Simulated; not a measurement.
# From PBE to G0W0: CsPbCl3 (Pm-3m)

Wanted: the gap of CsPbCl3 (Pm-3m) with a many-body correction, and the time that it takes.

Program: an electronic-structure code. Level of theory: PBE, then G0W0 on it, plane waves, PAW. Results are calculated unless marked as measured.

## Step 1: Set-up

Symmetry: Pm-3m, No. 221, cubic system. Conventional cell: a = 5.605 Å, b = 5.605 Å, c = 5.605 Å, α = 90.00°, β = 90.00°, γ = 90.00°. Nearest to Cs lie 12 Cl at 3.96 Å. Nearest to Pb lie 6 Cl at 2.80 Å. Cl has 2 Pb at 2.80 Å and 4 Cs at 3.96 Å nearest. Farther neighbours and most contacts between anions are not listed.

The cell and positions come from the Crystallography Open Database and are kept as given unless a step says otherwise. Spin-orbit coupling is left out unless a step names it. The default PAW set here is soft_2. Its files were made with PBE.

## Step 2: Bands along the symmetry lines

Levels along a band path and on the mesh show where this functional puts the band edges.

This step: DFT, PBE, plane waves, PAW.

Input file input.yaml:

```yaml
crystal:
  lattice:
    - [5.605, 0.0, 0.0]
    - [0.0, 5.605, 0.0]
    - [0.0, 0.0, 5.605]
  atoms:
    - { symbol: Cs, position: [0.0, 0.0, 0.0] }
    - { symbol: Pb, position: [0.5, 0.5, 0.5] }
    - { symbol: Cl, position: [0.5, 0.5, 0.0] }
    - { symbol: Cl, position: [0.0, 0.5, 0.5] }
    - { symbol: Cl, position: [0.5, 0.0, 0.5] }
kpoints:
  mp_grid: { grid: [4, 4, 4] }
  band_path:
    path:
      - [[0.0, 0.0, 0.0], [0.0, 0.5, 0.0], [0.5, 0.5, 0.0], [0.0, 0.0, 0.0], [0.5, 0.5, 0.5], [0.0, 0.5, 0.0]]
      - [[0.5, 0.5, 0.5], [0.5, 0.5, 0.0]]
    npoints: 10
hamiltonian:
  xc: pbe
scf:
  occupations: { method: fermi_dirac, width: 0.02 }
  n_extra_bands: 5
output:
  forces: true
  stress: true
  eigenvalues: true
  write_density: true
  write_potential: true
  elf: true
  volumetric_format: npy
```

Launch:

```bash
$ dft run input.yaml --threads 3 --pin off --max-ram 64512MiB --backend cuda --events-out ev --progress --plain --runs-dir out --devices 1 --max-vram 24GiB  # rebuilt from the run's record
```

Numbers of over 12 decimals in the logs are rounded to 6 here.

The log of the run:

```text
scf.n_extra_bands = 5 over 22 filled bands (N_el = 44.0): the run solves 27 bands
GPUs: using 1 of 1 available (devices: 1).
Engine: dft, x86_64-unknown-linux-gnu
Pseudopotentials: kind: paw
Pseudopotential: Cs, paw, valence charge 9, recommended cutoff 420 eV (normal), Cs.paw
Pseudopotential: Pb, paw, valence charge 14, recommended cutoff 420 eV (normal), Pb.paw
Pseudopotential: Cl, paw, valence charge 7, recommended cutoff 420 eV (normal), Cl.paw
Functional definition: PBE
  parameter kappa = 0.804
  parameter beta = 0.066725
  exchange = pbe_x(kappa = kappa, mu = beta*pi^2/3)
  correlation = pbe_c(beta = beta)
device memory: the entry about to start is reckoned to put 1.4 GiB on a device that reports 74.1 GiB free (of which the cap on the GPU budget leaves the run 24.0 GiB)
GPU FFT provider: cuFFT
GPU libraries: cuBLAS 13.8.1, cuFFT 12.4.0, cuSOLVER 12.3.2
Crystal: 5 atoms, lattice volume = 176.087 Å³
Basis set: ecut = 420 eV, 3407 PW (Γ), exchange–correlation on 80×80×80 points (8 copies of the dense FFT grid, shifted against one another)
Bands: 27, of which v1, the nominal top of the filled ones, is band 22 counted from 1 (21 counted from 0)
Symmetry: 48 space group operations
Space group: Pm-3m (ITA 221), of the structure as read, at distance tolerance 5.6e-5 Å
k-points: 10 of 64
Non-local potential: Cs, projectors of the file, l = 0: 3, l = 1: 2, l = 2: 2, l = 3: 2
Non-local potential: Pb, projectors of the file, l = 0: 2, l = 1: 2, l = 2: 2, l = 3: 2
Non-local potential: Cl, projectors of the file, l = 0: 2, l = 1: 2, l = 2: 2
PAW form: soft (Blöchl's): semilocal exchange-correlation on the pseudo side does not see the compensation charge
PAW one-centre angular grid: Cs, 194 points (default); XC on 64 Gauss nodes
PAW one-centre angular grid: Pb, 590 points (default); XC on 64 Gauss nodes
PAW one-centre angular grid: Cl, 110 points (default); XC on 64 Gauss nodes
Initial density: superposition of atomic densities (neutral atoms: chi_scale 0, normalization atom), corrected by the library's trained network
Initial wavefunctions: pseudopotential atomic-orbital guess
GPU buffer pool allocated for 64000 grid points (all kernels)
GPU transforms: local potential and band sums: pruned to the plane-wave sphere, on 40×40×40
Functional: x = pbe(κ = 0.804, μ = 0.219515), c = pbe(β = 0.066725)
SCF iter   1: F=—  HF=-20823.255557 eV  |F-HF|=—  |Δ(HF+E_count)|=         —  Δρ=5.11e-4  dr2=5.92e-4  ethr=1.77e-3  ⟨swp⟩=8.0  Hψ=1400  notcnv=0
preconditioner: auto → Resta (q_TF=auto, 2.165 Å⁻¹)  ε∞=2.9  [insulator: Δε(μ)=1.936 eV  Ē_g=13.252 eV  σ=0.020 eV  W_gap=1.00  n_scr=26 (ndim 8)  ℏωp=18.1 eV  f_vac=0.062  D(μ)=0.00/eV (n_scr^D=0)  ε∞_Penn≈2.9]
SCF iter   2: F=—  HF=-20823.254612 eV  |F-HF|=—  |Δ(HF+E_count)|=   9.45e-4  Δρ=2.55e-4  dr2=1.25e-4  ethr=1.34e-6  ⟨swp⟩=2.8  Hψ=687  notcnv=0  defer=10
SCF iter   3: F=—  HF=-20823.254598 eV  |F-HF|=—  |Δ(HF+E_count)|=   1.42e-5  Δρ=9.30e-5  dr2=1.09e-5  ethr=2.85e-7  ⟨swp⟩=2.1  Hψ=467  notcnv=0  defer=10
SCF iter   4: F=—  HF=-20823.254565 eV  |F-HF|=—  |Δ(HF+E_count)|=   3.30e-5  Δρ=3.14e-5  dr2=1.52e-6  ethr=2.48e-8  ⟨swp⟩=2.5  Hψ=428  notcnv=0  defer=10
iter 5 did not close the SCF: its close was put off for the readings that it lacked (scf_convergence_deferred on its scf_iter line)
SCF iter   5: F=-20823.254568 eV  HF=-20823.254568 eV  |F-HF|=5.43e-8  |Δ(HF+E_count)|=   3.03e-6  Δρ=5.48e-6  dr2=4.63e-8  ethr=3.44e-9  ⟨swp⟩=2.0  Hψ=460  notcnv=0  defer=10
SCF iter   6: F=-20823.254568 eV  HF=-20823.254568 eV  |F-HF|=1.15e-9  |Δ(HF+E_count)|=   7.12e-8  Δρ=5.97e-7  dr2=1.12e-9  ethr=1.05e-10  ⟨swp⟩=11.2  Hψ=2028  notcnv=0
SCF 1 converged in 6 iterations: F = -20823.254568 eV  dr2 = 1.12e-9
  greatest PAW one-centre occupation: 0.983 electrons in one spin orbital (limit 2), on the Pb atom at site 1 (counted from 0), in its partial waves of l = 2
device memory: the entry about to start is reckoned to put 3.2 GiB on a device that reports 72.5 GiB free (of which the cap on the GPU budget leaves the run 24.0 GiB)
NSCF: frozen V_eff on 62 k-points, pencils in batches of 32, up to order 120
SCF converged after 6 iterations
Free energy (F): -20823.254568 eV
Harris-Foulkes:  -20823.254568 eV  (|F-HF|=1.15e-9)
Internal energy: -20823.254568 eV  (E = F + TS)
E sigma→0 (E₀):  -20823.254568 eV
Fermi energy:    5.074313 eV
--- Per-component energies (eV) ---
  E_band       = -234.021141
  E_kinetic    = 913.644439
  E_local      = -2668.271323  (includes V_loc(G=0)·N_el)
  E_nonlocal   = 465.775402
  E_hartree    = 1011.036717
  E_xc         = -718.582033
  E_vxc        = -627.253566  (∫ρ·V_xc dr)
  E_paw        = -17446.658782  (= ΣΔE_a)
  E_vpaw       = -339.989108  (= ΣTr[D̂ρ^β])
  E_aug_tail   = 0.000317  (compensation charges beyond the density's cutoff)
  E_ewald      = -2380.199303
  E_smearing   = -0.000000  (= −TS)
  E_closure    = 0.000000  (closes the sum)
  Σ components = -20823.254568   (vs F -20823.254568, Δ=0.00e0)
--- Forces (eV/Å), atoms counted from 1 ---
  atom   1  Cs    -0.00000000     0.00000000     0.00000000
  atom   2  Pb    -0.00000000    -0.00000000    -0.00000000
  atom   3  Cl    -0.00000000     0.00000000     0.00000000
  atom   4  Cl    -0.00000000    -0.00000000    -0.00000000
  atom   5  Cl    -0.00000000     0.00000000    -0.00000000
  max |Σ_I F_I| component: 2.75e-26 eV/Å
--- Stress (GPa, compression-positive) ---
        1.856810      -0.000000      -0.000000
        0.000000       1.856810      -0.000000
        0.000000       0.000000       1.856810
  P = ⅓ Tr σ = 1.8568 GPa (18.568 kbar)
--- Band table (eV; the first three rows and the last of 10) ---
  k-point 0: bands = [... 18 lower, 1.4707, 1.5782, 1.5782, 1.5782, 7.4573, 8.3925, 8.3925, 9.3016, ... 1 higher]
  k-point 1: bands = [... 18 lower, 1.4216, 1.5233, 1.5233, 1.6771, 7.9621, 8.7425, 8.7969, 8.9438, ... 1 higher]
  k-point 2: bands = [... 18 lower, 1.3729, 1.4678, 1.4678, 2.4264, 7.1388, 8.7951, 9.3023, 9.4428, ... 1 higher]
  k-point 9: bands = [... 18 lower, 1.8981, 1.8981, 1.8981, 4.1221, 6.0485, 6.0485, 6.0485, 9.2141, ... 1 higher]
```

Elapsed: 2.9 s, on 1 × NVIDIA H100 80GB HBM3 (shared by 3 runs) with 3 threads of AMD EPYC 7R13 (Zen 3), shared host; peak memory 1 GiB.

Numbers from this step:

```
pressure             : 1.857 GPa
filled bands         : 22
gap                  : 1.926 eV
valence top at       : R
conduction bottom at : R
least direct gap     : 1.926 eV
```

Over mesh and path the gap is 1.926 eV, direct, at k = (0.500, 0.500, 0.500).

The electronic bands at the labelled points (eV, zero at the top of the highest nominally filled band):

```
    point  band 19  band 20  band 21  band 22  band 23  band 24  band 25  band 26
        Γ    -2.65    -2.54    -2.54    -2.54     3.34     4.27     4.27     5.18
  halfway    -2.70    -2.60    -2.60    -2.44     3.84     4.62     4.67     4.82
        X    -2.75    -2.65    -2.65    -1.70     3.02     4.67     5.18     5.32
  halfway    -2.74    -2.66    -2.41    -1.46     2.76     4.07     5.10     5.15
        M    -2.84    -2.77    -2.23    -0.82     2.51     2.51     4.91     5.37
  halfway    -2.67    -2.64    -2.44    -2.27     4.08     4.24     4.62     5.03
        Γ    -2.65    -2.54    -2.54    -2.54     3.34     4.27     4.27     5.18
  halfway    -2.46    -2.46    -2.45    -2.11     3.90     3.90     3.98     4.87
        R    -2.22    -2.22    -2.22     0.00     1.93     1.93     1.93     5.09
  halfway    -2.50    -2.47    -2.37    -1.26     2.48     3.67     3.82     5.19
        X    -2.75    -2.65    -2.65    -1.70     3.02     4.67     5.18     5.32
jump to R    -2.22    -2.22    -2.22     0.00     1.93     1.93     1.93     5.09
  halfway    -2.45    -2.45    -2.23    -0.62     2.22     2.22     3.49     5.45
        M    -2.84    -2.77    -2.23    -0.82     2.51     2.51     4.91     5.37
```

ELF in the ac plane at fractional y = 0.500, with atoms of Pb and Cl within 0.2 Å of it. It is the smooth field of the valence electrons, not physical close to the nuclei.

Values, 16 rows by 16 columns, each cell a mean:
```
0.00 0.01 0.05 0.30 0.67 0.84 0.86 0.68 0.57 0.79 0.87 0.79 0.52 0.15 0.02 0.00
0.02 0.01 0.02 0.14 0.48 0.75 0.84 0.84 0.82 0.85 0.82 0.65 0.31 0.06 0.01 0.02
0.19 0.11 0.03 0.04 0.18 0.45 0.63 0.71 0.73 0.69 0.57 0.32 0.09 0.03 0.06 0.15
0.57 0.44 0.20 0.05 0.05 0.13 0.23 0.29 0.31 0.27 0.19 0.08 0.04 0.09 0.31 0.52
0.81 0.75 0.53 0.18 0.06 0.14 0.23 0.27 0.28 0.26 0.19 0.09 0.08 0.32 0.65 0.79
0.88 0.86 0.75 0.38 0.14 0.28 0.41 0.41 0.40 0.42 0.37 0.19 0.19 0.57 0.82 0.87
0.73 0.83 0.82 0.50 0.19 0.36 0.38 0.17 0.11 0.26 0.42 0.26 0.27 0.69 0.85 0.79
0.38 0.72 0.83 0.55 0.21 0.38 0.28 0.04 0.01 0.11 0.40 0.28 0.31 0.73 0.82 0.57
0.56 0.77 0.82 0.53 0.21 0.38 0.32 0.08 0.04 0.17 0.41 0.27 0.29 0.71 0.84 0.68
0.85 0.86 0.79 0.44 0.17 0.32 0.42 0.32 0.28 0.38 0.41 0.23 0.23 0.63 0.84 0.86
0.86 0.82 0.65 0.27 0.10 0.21 0.32 0.38 0.38 0.36 0.28 0.14 0.13 0.45 0.75 0.84
0.70 0.61 0.34 0.09 0.04 0.10 0.17 0.21 0.21 0.19 0.14 0.06 0.05 0.18 0.48 0.67
0.35 0.23 0.08 0.03 0.09 0.27 0.44 0.53 0.55 0.50 0.38 0.18 0.05 0.04 0.14 0.30
0.06 0.03 0.02 0.08 0.34 0.65 0.79 0.82 0.83 0.82 0.75 0.53 0.20 0.03 0.02 0.05
0.01 0.01 0.03 0.23 0.61 0.82 0.86 0.77 0.72 0.83 0.86 0.75 0.44 0.11 0.01 0.01
0.00 0.01 0.06 0.35 0.70 0.86 0.85 0.56 0.38 0.73 0.88 0.81 0.57 0.19 0.02 0.00
```
Columns run along a (5.6 Å), rows up along c (5.6 Å). Atoms in or near the plane, at fractional coordinates: Pb at (0.50, 0.50), Cl at (0.50, 0.00), Cl at (0.00, 0.50).

Valence density in the ac plane at fractional y = 0.500, with atoms of Pb and Cl within 0.2 Å of it. It is the smooth field of the valence electrons, not physical close to the nuclei.

Values in e/Å³, 16 rows by 16 columns, each cell a mean:
```
0.0 0.0 0.0 0.0 0.1 0.5 1.4 1.5 1.1 1.6 1.0 0.3 0.1 0.0 0.0 0.0
0.0 0.0 0.0 0.0 0.1 0.3 0.8 1.4 1.5 1.2 0.6 0.2 0.1 0.0 0.0 0.0
0.0 0.0 0.0 0.0 0.1 0.2 0.4 0.6 0.7 0.5 0.2 0.1 0.0 0.0 0.0 0.0
0.1 0.1 0.1 0.0 0.0 0.1 0.2 0.3 0.3 0.2 0.1 0.1 0.0 0.0 0.1 0.1
0.3 0.3 0.1 0.1 0.1 0.1 0.2 0.4 0.4 0.3 0.2 0.1 0.1 0.1 0.2 0.3
1.1 0.8 0.4 0.2 0.1 0.3 0.7 1.4 1.7 1.1 0.5 0.2 0.1 0.2 0.6 1.0
1.6 1.5 0.8 0.3 0.2 0.5 2.0 4.3 5.1 3.3 1.1 0.3 0.2 0.5 1.2 1.6
0.5 1.5 1.1 0.4 0.3 0.8 3.0 7.0 8.5 5.1 1.7 0.4 0.3 0.7 1.5 1.1
1.1 1.6 1.0 0.4 0.3 0.7 2.5 5.8 7.0 4.3 1.4 0.4 0.3 0.6 1.4 1.5
1.5 1.2 0.6 0.2 0.2 0.4 1.2 2.5 3.0 2.0 0.7 0.2 0.2 0.4 0.8 1.4
0.6 0.4 0.2 0.1 0.1 0.2 0.4 0.7 0.8 0.5 0.3 0.1 0.1 0.2 0.3 0.5
0.2 0.1 0.1 0.0 0.0 0.1 0.2 0.3 0.3 0.2 0.1 0.1 0.0 0.1 0.1 0.1
0.0 0.0 0.0 0.0 0.0 0.1 0.2 0.4 0.4 0.3 0.2 0.1 0.0 0.0 0.0 0.0
0.0 0.0 0.0 0.0 0.1 0.2 0.6 1.0 1.1 0.8 0.4 0.1 0.1 0.0 0.0 0.0
0.0 0.0 0.0 0.0 0.1 0.4 1.2 1.6 1.5 1.5 0.8 0.3 0.1 0.0 0.0 0.0
0.0 0.0 0.0 0.0 0.2 0.6 1.5 1.1 0.5 1.6 1.1 0.3 0.1 0.0 0.0 0.0
```
Columns run along a (5.6 Å), rows up along c (5.6 Å). Atoms in or near the plane, at fractional coordinates: Pb at (0.50, 0.50), Cl at (0.50, 0.00), Cl at (0.00, 0.50).

## Step 3: G0W0 on the 4×4×4 mesh

G0W0 replaces the xc potential by a self-energy built once from the orbitals of the start. Levels are corrected in the window of bands that the input names, at points of the mesh.

This step: G0W0 on PBE, plane waves, PAW.

input.yaml, the sections that differ from step 2:

```yaml
kpoints:
  mp_grid: { grid: [4, 4, 4] }
scf:
  occupations: { method: fixed }
gw:
  n_empty_bands: 965
  ecut_chi: 180.0
  qp_bands: [v2, c2]
  qp_kpoints: band_edges
  screening: { model: contour_deformation }
# crystal, hamiltonian: as in step 2
# output: removed
```

The log of the run:

```text
GPUs: using 1 of 1 available (devices: 1).
[...]
GPU FFT provider: cuFFT
GPU libraries: cuBLAS 13.8.1, cuFFT 12.4.0, cuSOLVER 12.3.2
Crystal: 5 atoms, lattice volume = 176.087 Å³
Basis set: ecut = 420 eV, 3407 PW (Γ)
Bands: 27, of which v1, the nominal top of the filled ones, is band 22 counted from 1 (21 counted from 0)
Symmetry: 48 space group operations
[...]
k-points: 10 of 64
[...]
GPU buffer pool allocated for 64000 grid points (all kernels)
[...]
SCF iter   1: F=—  HF=-20823.255651 eV  |F-HF|=—  |Δ(HF+E_count)|=         —  Δρ=4.97e-4  dr2=5.52e-4  ethr=1.77e-3  ⟨swp⟩=4.7  Hψ=1124  notcnv=0  defer=24
[...]
SCF iter   6: F=-20823.254648 eV  HF=-20823.254648 eV  |F-HF|=7.53e-10  |Δ(HF+E_count)|=   7.23e-8  Δρ=6.17e-7  dr2=1.23e-9  ethr=9.31e-11  ⟨swp⟩=8.7  Hψ=1335  notcnv=0
SCF 1 converged in 6 iterations: F = -20823.254648 eV  dr2 = 1.23e-9
[...]
NSCF: frozen V_eff on 10 k-points, pencils in batches of 32, up to order 108
the band table was solved once the SCF had ended and its energy, with any forces and stress, was formed, with the checks that follow a solve (1280 applications of the Hamiltonian). They found nothing against the state; the energy, forces and stress were not computed again (output.eigenvalues in the input reference)
[...]
NSCF: frozen V_eff on 10 k-points
G₀W₀ screening: q 1/10
[... further progress lines ...]
SCF converged after 6 iterations
Free energy (F): -20823.254648 eV
[...]
Internal energy: -20823.254648 eV  (E = F + TS)
E sigma→0 (E₀):  -20823.254648 eV
Fermi energy:    4.122120 eV
[...]
--- Band table (eV; the first three rows and the last of 10) ---
  k-point 0: bands = [... 18 lower, 1.4707, 1.5782, 1.5782, 1.5782, 7.4574, 8.3927, 8.3927, 9.3016, ... 1 higher]
  k-point 1: bands = [... 18 lower, 1.4216, 1.5234, 1.5234, 1.6772, 7.9622, 8.7426, 8.7971, 8.9438, ... 1 higher]
  k-point 2: bands = [... 18 lower, 1.3729, 1.4678, 1.4678, 2.4264, 7.1389, 8.7953, 9.3025, 9.4428, ... 1 higher]
  k-point 9: bands = [... 18 lower, 1.8981, 1.8981, 1.8981, 4.1221, 6.0485, 6.0485, 6.0485, 9.2141, ... 1 higher]
--- G₀W₀: contour deformation, 7 samples at zero and on the imaginary axis and 2 off it, 64 q-points, 965 empty bands' worth ---
  eigenvalues of the whole cell's RPA ε∞ on this k-mesh (on a slab, of 1 + 4πα/V) = 4.3450, 4.3450, 4.3450; static W/v taken at q = 0 is 0.230148
  bands read: the sum over 987 bands ends inside a degenerate multiplet in 2 slots, whose members it reads at an even weight; the widest, k=0: bands 987 to 989 (counted from 1) at 1/3 each
  gw.qp_kpoints: band_edges: 3 of 10 stored k-points solved, in 1 pass; an edge of the gap read off the rows below is read off those points alone
    valence top: of the k-points left out ik 5 came nearest to being solved in a further pass, in band 22 (counted from 1, as in the quasiparticle table): it holds the edge there only if its correction is more favourable than any solved in that band by at least 0.820 eV; those differ by 0.430 eV
    conduction bottom: of the k-points left out ik 7 came nearest to being solved in a further pass, in band 23 (counted from 1, as in the quasiparticle table): it holds the edge there only if its correction is more favourable than any solved in that band by at least 0.450 eV; those differ by 0.127 eV
    ik  band        ε_KS         Σx   Σc(E_QP)       V_xc       Z   E_QP_lin       E_QP  E_QP is
     0    21      1.5782   -20.6410     3.0009   -16.2537  0.7373     0.1315     0.1919  root
     0    22      1.5782   -20.6410     3.0009   -16.2537  0.7373     0.1315     0.1919  root
     0    23      7.4574    -3.7535    -3.3729    -7.3996  0.8306     7.7318     7.7307  root
     0    24      8.3927    -3.4999    -3.3326    -7.2780  0.8305     8.8415     8.8382  root
     8    21      1.8931   -20.8856     2.9692   -16.5123  0.7405     0.4287     0.4889  root
     8    22      3.5042   -20.1007     0.9801   -18.1189  0.7711     2.4825     2.5025  root
     8    23      6.3381    -8.3842    -3.4469   -12.2310  0.8002     6.7408     6.7380  root
     8    24      6.3381    -8.3842    -3.4469   -12.2310  0.8002     6.7408     6.7380  root
     9    21      1.8981   -20.9020     2.9684   -16.5297  0.7405     0.4342     0.4943  root
     9    22      4.1221   -20.3994     0.6956   -18.7474  0.7751     3.1492     3.1657  root
     9    23      6.0485    -7.8986    -3.4039   -11.6788  0.8043     6.4271     6.4248  root
     9    24      6.0485    -7.8986    -3.4039   -11.6788  0.8043     6.4271     6.4248  root
```

Wall time 20 s (1 × NVIDIA H100 80GB HBM3 (shared by 3 runs) with 3 threads); peak memory 3.5 GiB.

This step gave:

```
bands summed                                    : 987
RPA ε∞ on this mesh (eigenvalues)               : 4.345, 4.345, 4.345
plane waves in the screening matrix             : 949
q-points in the mesh                            : 64
G0W0 gap over the corrected points              : 3.259 eV
k of the valence top                            : -0.5, -0.5, -0.5
k of the conduction bottom                      : -0.5, -0.5, -0.5
starting gap on the mesh                        : 1.926 eV
Z at the valence top                            : 0.7751
Z at the conduction bottom                      : 0.8043
least direct G0W0 gap over the corrected points : 3.259 eV
```

Over 3 of 10 irreducible mesh points the G0W0 gap is 3.259 eV, direct, at k = (-0.500, -0.500, -0.500). The PBE gap of this run on the mesh is 1.926 eV. The two states that bound the G0W0 gap lie that far apart at the start, so the correction of the gap is 3.259 − 1.926 = +1.333 eV.

Labels follow the order of the start: v1 is the top filled band, c1 the lowest empty one; levels that stay degenerate share a row, the window can cut a multiplet, doubted levels are not marked in this list, bands outside the window were not corrected, and the list may be a part of the corrected levels. The levels before and after the correction (eV, zero at the valence-band top of each column):

```
           conduction bottom  valence top
Kohn-Sham               1.93         0.00
     G0W0               3.26         0.00
```

```
                            level  occupation  energy (eV)
Kohn-Sham     (-0.5 -0.5 -0.5) v2           2       -2.224
Kohn-Sham     (-0.5 -0.5 -0.5) v1           2        0.000
Kohn-Sham  (-0.5 -0.5 -0.5) c1-c2           0        1.926
     G0W0     (-0.5 -0.5 -0.5) v2           2       -2.671
     G0W0     (-0.5 -0.5 -0.5) v1           2        0.000
     G0W0  (-0.5 -0.5 -0.5) c1-c2           0        3.259
```

The parts of the quasiparticle energy for the two states that bound the G0W0 gap, in eV on the run's own scale (QP = start + Σx + Σc − Vxc, with Σc at the quasiparticle energy):

```
             edge                         k  band  start       Σx      Σc      Vxc      Z     QP
      valence top  (-0.500, -0.500, -0.500)    22  4.122  −20.399   0.696  −18.747  0.775  3.166
conduction bottom  (-0.500, -0.500, -0.500)    23  6.048   −7.899  −3.404  −11.679  0.804  6.425
```

(Continued in part 2 of 2.)

[Paths, hosts, dates, memory and timing lines, banners, echoed tables and standing remarks are left out of the program output.]

[Logs are printed without paths, hosts, clocks, repeated set-up lines and the standing remarks that a program may print on its own settings, such as how far it seeks lower states.]

[Runs of the session that timed out or met a known fault of the program may be left out.]

[Cells called generated may have been cut or substituted from an entry of the Crystallography Open Database or the Materials Project.]

[Hosts, paths, dates, database ids (printed as entryN), source tags and the programs' standing remarks are cut or masked in the printed files.]

[Where an RPA ε∞ is given, it is that of the G0W0 mesh and is not shown converged in it. Names of k-points follow the symmetry that the program found, which can be lower than the space group named. Band edges on a path are those of the sampled points; other points can move an edge, and change direct to indirect where valleys lie close.]

[Hybrid gaps are those of their k-mesh and are not shown converged in it.]
